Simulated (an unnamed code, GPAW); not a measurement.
# Dielectric function and optical constants of NaAgS2 (model structure), part 2 of 3

Aim: the dielectric function of NaAgS2 (model structure), and the optical constants that follow from it. The cell was made here by substitution or stacking, whether or not such a phase is known. It was built so: All Cu replaced by Ag and O replaced by S in the C2/m structure of NaCuO2. The cell is first relaxed with the unnamed code.

GPAW 26.7.0; DFT, PBE, plane-wave PAW (GPAW data sets), scalar-relativistic, RPA, optical limit.

So far: The starting structure; Relaxation.

### Step 3. Ground state

The self-consistent density comes first; it also tells whether there is a gap, which decides the occupations and the need for a Drude term.

This step: DFT, PBE, plane-wave PAW (GPAW data sets), scalar-relativistic, ground state (GPAW 26.7.0).

The input, gs.py:

```python
from ase import Atoms
from ase.dft.bandgap import bandgap
from gpaw import GPAW, PW, FermiDirac

atoms = Atoms(['Ag', 'S', 'S', 'Na'],
              cell=[[4.431012335200, -1.833871245600, -0.225638894100],
                    [4.431012335200, 1.833871245600, -0.225638894100],
                    [-4.726261075600, 0.000000000000, 6.038037117600]],
              scaled_positions=[[1.000000000000, 1.000000000000, 1.000000000000],
                                [0.346833540100, 0.346833540100, 0.730557098700],
                                [0.653166459900, 0.653166459900, 0.269442901300],
                                [0.500000000000, 0.500000000000, 0.500000000000]],
              pbc=[True, True, True])
atoms.calc = GPAW(mode=PW(500), xc='PBE', kpts={'size': (7, 7, 4), 'gamma': True},
                  occupations=FermiDirac(0.05), maxiter=150, txt='gs.txt')
print('energy (eV)', atoms.get_potential_energy())
print('Fermi level (eV)', atoms.calc.get_fermi_level())
print('valence electrons', atoms.calc.get_number_of_electrons())
print('gap (eV)', bandgap(atoms.calc, output=None)[0])
print('direct gap (eV)', bandgap(atoms.calc, direct=True, output=None)[0])
atoms.calc.write('gs.gpw')
```

Run with:

```bash
> OMP_NUM_THREADS=1 python gs.py
```

Numbers of over 12 decimals in the logs are rounded to 6 here.

The log of the run:

```text
__  _  _
 | _ |_)|_||  |
 |__||  | ||/\| - 26.7.0

Versions:
  Python: 3.12.14
  ASE:    3.29.0
  Numpy:  2.5.5
  Scipy:  1.18.1
  Libxc:  7.0.0

Input parameters:
  mode=PW(ecut=500.0),
  kpts=MonkhorstPack(size=(7, 7, 4), gamma=True),
  maxiter=150,
  occupations=Occupations(name='fermi-dirac', width=0.05, fixmagmom=False),
  xc=XC(name='PBE')

Diagonalizing LCAO Hamiltonian
Converting LCAO to pw mode

                  Ag

       S

             Na

                   S

Atoms  # Å, Bohr magnetons
|   | symbol |         x |         y |        z |    initial magnetic moments |
| 0 |     Ag |  4.135764 |  0.000000 | 5.586759 | ( 0.0000,  0.0000,  0.0000) |
| 1 |      S | -0.379156 |  0.000000 | 4.254613 | ( 0.0000,  0.0000,  0.0000) |
| 2 |      S |  4.514920 | -0.000000 | 1.332147 | ( 0.0000,  0.0000,  0.0000) |
| 3 |     Na |  2.067882 |  0.000000 | 2.793380 | ( 0.0000,  0.0000,  0.0000) |

Unit cell  # Å
| periodic |         x |         y |         z |  lengths |     angles |
|      yes |  4.431012 | -1.833871 | -0.225639 | 4.800819 | 127.294144 |
|      yes |  4.431012 |  1.833871 | -0.225639 | 4.800819 | 127.294144 |
|      yes | -4.726261 |  0.000000 |  6.038037 | 7.667818 |  44.914166 |

Number of symmetries: 4
Symmetry operations  # r_c * U_cc + t_c -> r_c
|   | kind |            matrix            |
| 0 |  E   |  1, 0, 0,  0, 1, 0,  0, 0, 1 |
| 1 |  σ   |  0, 1, 0,  1, 0, 0,  0, 0, 1 |
| 2 |  C2  |  0,-1, 0, -1, 0, 0,  0, 0,-1 |
| 3 |  i   | -1, 0, 0,  0,-1, 0,  0, 0,-1 |

BZ-sampling:
  Number of BZ points: 196
  Number of IBZ points: 60

  Monkhorst-Pack size: [7, 7, 4]
  Monkhorst-Pack shift: [0.0, 0.0, 0.125]

K-points  # in reciprocal-cell coordinates
|     |                                coordinates |     weight |
|   0 | (  0.00000000,   0.00000000,   0.00000000) | 0.00510204 |
|   1 | (  0.00000000,   0.00000000,   0.25000000) | 0.01020408 |
|   2 | (  0.00000000,   0.00000000,   0.50000000) | 0.00510204 |
|   3 | (  0.14285714,  -0.14285714,   0.00000000) | 0.01020408 |
|   4 | (  0.14285714,  -0.14285714,   0.25000000) | 0.02040816 |
|   5 | (  0.14285714,  -0.14285714,   0.50000000) | 0.01020408 |
|   6 | (  0.14285714,   0.00000000,  -0.25000000) | 0.02040816 |
|   7 | (  0.14285714,   0.00000000,   0.00000000) | 0.02040816 |
|   8 | (  0.14285714,   0.00000000,   0.25000000) | 0.02040816 |
|   9 | (  0.14285714,   0.00000000,   0.50000000) | 0.02040816 |
| ... |                                            |            |
|  59 | (  0.42857143,   0.42857143,   0.50000000) | 0.01020408 |

Plane wave coefficients: 2408
Cutoff: 500.0 eV

Spin-components: 1 (collinear spins)
Bands:           26
Projectors:      21
Spin-degeneracy: 2
Datatype:        complex128

Parallelization:
  kpt:    1
  domain: 1
  band:   1

Density:
  Valence electrons: 36.0
  Components: 1
  Grid points: [25 25 40]
  Charge: 0.0  # |e|

Potential:
  Grid points: [25 25 40]

species:
  Ag:
    name:    Silver
    id:
    Z:       47.0
    valence: 17
    core:    30
    charge:  0.0  # [|e|]
    compensation charges:
      type: gauss
      rc: 0.40  # [Å]
      lmax: 2
    cutoffs:
      filter: 2.35  # [Å]
      core: 2.19  # [Å]
    projectors
    | kind |    occ | energy [eV] | rcut [Å] |
    |   5s |  1.000 |      -4.401 |    1.286 |
    |   4p |  6.000 |     -58.577 |    1.328 |
    |   5p |  0.000 |      -0.738 |    1.328 |
    |   4d | 10.000 |      -7.446 |    1.180 |
    |    s |        |      22.811 |    1.286 |
    |    d |        |      19.766 |    1.180 |

    Using partial waves for Ag as LCAO basis

  S:
    name:    Sulfur
    id:
    Z:       16.0
    valence: 6
    core:    10
    charge:  0.0  # [|e|]
    compensation charges:
      type: gauss
      rc: 0.24  # [Å]
      lmax: 2
    cutoffs:
      filter: 1.77  # [Å]
      core: 1.66  # [Å]
    projectors
    | kind |    occ | energy [eV] | rcut [Å] |
    |   3s |  2.000 |     -17.254 |    0.974 |
    |   3p |  4.000 |      -7.008 |    0.979 |
    |    s |        |       9.957 |    0.974 |
    |    p |        |      20.203 |    0.979 |
    |    d |        |       0.000 |    0.900 |

    Using partial waves for S as LCAO basis

  Na:
    name:    Sodium
    id:
    Z:       11.0
    valence: 7
    core:    4
    charge:  0.0  # [|e|]
    compensation charges:
      type: gauss
      rc: 0.37  # [Å]
      lmax: 2
    cutoffs:
      filter: 2.17  # [Å]
      core: 2.59  # [Å]
    projectors
    | kind |    occ | energy [eV] | rcut [Å] |
    |   3s |  1.000 |      -2.744 |    1.201 |
    |   2p |  6.000 |     -28.672 |    1.217 |
    |   3p |  0.000 |      -0.743 |    1.217 |
    |    s |        |      24.468 |    1.201 |
    |    d |        |       0.000 |    1.238 |

    Using partial waves for Na as LCAO basis

Reference energy: -170731.676646  # eV

eigensolver:
  PPCG
  Converge bands: occupied
  niter=2

density mixing:
  MSR1-Mixer
  Pratt-step length: 0.05
  Maximum mixing coefficient: 0.75
  Old densities: 10
  SVD Regularization: 0.005
  Good broyden scale: 1.0
  Trust region scale: 1.0
  Backstep threshold: 4.0
  History deletion threshold: 6.0
  Fourier metric: weight=20.0, sigma=0.015

occupation numbers:
  Fermi-Dirac:
    width: 0.0500  # eV

poisson solver:
  ecut: 4000.0  # eV

xc functional:
  name: PBE with 2 nearest neighbor stencil

convergence criteria:
- Maximum [total energy] change in last 3 cyles: 0.0005 eV / valence electron
- Maximum integral of absolute [dens]ity change: 0.0001 electrons / valence electron
- Maximum integral of absolute [eigenst]ate change: 4e-08 eV^2 / valence electron
maximum number of iterations: 150

SCF iterations
|iter     |      energy | eigst |  dens |
|iter:   1||  -15.709318 | -0.25 |       |
|iter:   2||  -14.936399 | -1.86 | -1.11 |
|iter:   3||  -13.916549 | -1.50 | -1.20 |
|iter:   4||  -13.893867 | -3.10 | -1.58 |
|iter:   5||  -13.884726 | -3.23 | -1.77 |
|iter:   6||  -13.885090c| -4.56 | -2.51 |
|iter:   7||  -13.885145c| -5.73 | -3.14 |
|iter:   8||  -13.885158c| -6.64 | -3.67 |
|iter:   9||  -13.885159c| -7.79c| -4.26c|

Converged in 9 steps
Energy contributions relative to reference atoms: (reference = -170731.676646)

Energy contributions:
  Kinetic:           7.183413
  Coulomb:          -9.530666
  Zero:              0.308886
  External:          0.000000
  Xc:              -11.844655
  Entropy:          -0.004274
  Spinorbit:         0.000000
  ----------------------------
  Free energy:     -13.887296
  Extrapolated:    -13.885159

dipole moment: (14.879112, 11.546709, -19.008824)  # |e|*Ang

Fermi level: 2.605
Eigenvalues  # (at kpt = [0.000, 0.000, 0.000])
| band index |      eig [eV] | occ [0-2] |
|          0 |       -53.081 |     2.000 |
|        ... |               |           |
|          9 |        -3.257 |     2.000 |
|         10 |        -1.735 |     2.000 |
|         11 |        -1.448 |     2.000 |
|         12 |        -1.411 |     2.000 |
|         13 |        -0.116 |     2.000 |
|         14 |         0.582 |     2.000 |
|         15 |         1.516 |     2.000 |
|         16 |         2.156 |     2.000 |
|         17 |         2.965 |     0.001 |
|         18 |         3.525 |     0.000 |
|         19 |         5.553 |     0.000 |
|         20 |         8.069 |     0.000 |
|         21 |         8.885 |     0.000 |
|         22 |         9.184 |     0.000 |
|         23 |        10.610 |     0.000 |
|         24 |        11.536 |     0.000 |
|         25 |        12.658 |     0.000 |

No gap
No difference between direct/indirect transitions

--- standard output ---
energy (eV) -13.885159
Fermi level (eV) 2.604958
valence electrons 36.0
gap (eV) 0.0
direct gap (eV) 0.0
```

Numbers from this step:

```
energy       : -13.89 eV
Fermi energy : 2.605 eV
electrons    : 36
```

There are states at the Fermi level within the smearing, so the occupations stay smeared and the carriers get a Drude term.

### Step 4. Bands for the response

The response needs many more empty bands than the density does.

This step: DFT, PBE, plane-wave PAW (GPAW data sets), scalar-relativistic, bands at fixed density (GPAW 26.7.0).

The input, nscf.py:

```python
from ase.dft.bandgap import bandgap
from gpaw import GPAW, FermiDirac

calc = GPAW('gs.gpw').fixed_density(kpts={'size': (10, 10, 6), 'gamma': True}, nbands=69, convergence={'bands': 63},
                                    occupations=FermiDirac(0.05), txt='nscf.txt')
print('gap (eV)', bandgap(calc, output=None)[0])
print('direct gap (eV)', bandgap(calc, direct=True, output=None)[0])
print('top band over the Fermi level (eV)', min(calc.get_eigenvalues(kpt=k)[62] for k in range(len(calc.get_ibz_k_points()))) - calc.get_fermi_level())
calc.write('full.gpw', mode='all')
```

Run with:

```bash
> OMP_NUM_THREADS=1 python nscf.py
```

The log of the run:

```text
Diagonalizing LCAO Hamiltonian
Converting LCAO to pw mode
convergence criteria:
- Maximum integral of absolute [eigenst]ate change: 4e-08 eV^2 / valence electron
maximum number of iterations: 150

SCF iterations
|iter     |      energy | eigst |  dens |
|iter:   1||             | +3.52 |       |
|iter:   2||             | +2.26 |       |
|iter:   3||             | +1.01 |       |
|iter:   4||             | -0.16 |       |
|iter:   5||             | -1.04 |       |
|iter:   6||             | -1.80 |       |
|iter:   7||             | -2.46 |       |
|iter:   8||             | -3.17 |       |
|iter:   9||             | -3.85 |       |
|iter:  10||             | -4.59 |       |
|iter:  11||             | -5.28 |       |
|iter:  12||             | -5.82 |       |
|iter:  13||             | -6.28 |       |
|iter:  14||             | -6.70 |       |
|iter:  15||             | -7.06 |       |
|iter:  16||             | -7.37 |       |
|iter:  17||             | -7.67c|       |
SCF steps: 17
  __  _  _
 | _ |_)|_||  |
 |__||  | ||/\| - 26.7.0

Versions:
  Python: 3.12.14
  ASE:    3.29.0
  Numpy:  2.5.5
  Scipy:  1.18.1
  Libxc:  7.0.0

Input parameters:
  mode=PW(ecut=500.0),
  convergence={'bands': 63},
  gpts=array([25, 25, 40]),
  kpts=MonkhorstPack(size=(10, 10, 6), gamma=True),
  maxiter=150,
  nbands=69,
  occupations=Occupations(name='fermi-dirac', width=0.05, fixmagmom=False),
  parallel={},
  xc=XC(name='PBE')

--- standard output ---
gap (eV) 0.0
direct gap (eV) 0.0
top band over the Fermi level (eV) 30.222513
```

(Continued in part 3 of 3.)

[Machine, clock and banner lines and Python warnings are left out of the logs.]

[Logs are printed without paths, hosts, clocks, repeated set-up lines and the standing remarks that a program may print on its own settings, such as how far it seeks lower states.]

[Hosts, paths, dates, database ids (printed as entryN), source tags and the programs' standing remarks are cut or masked in the printed files.]
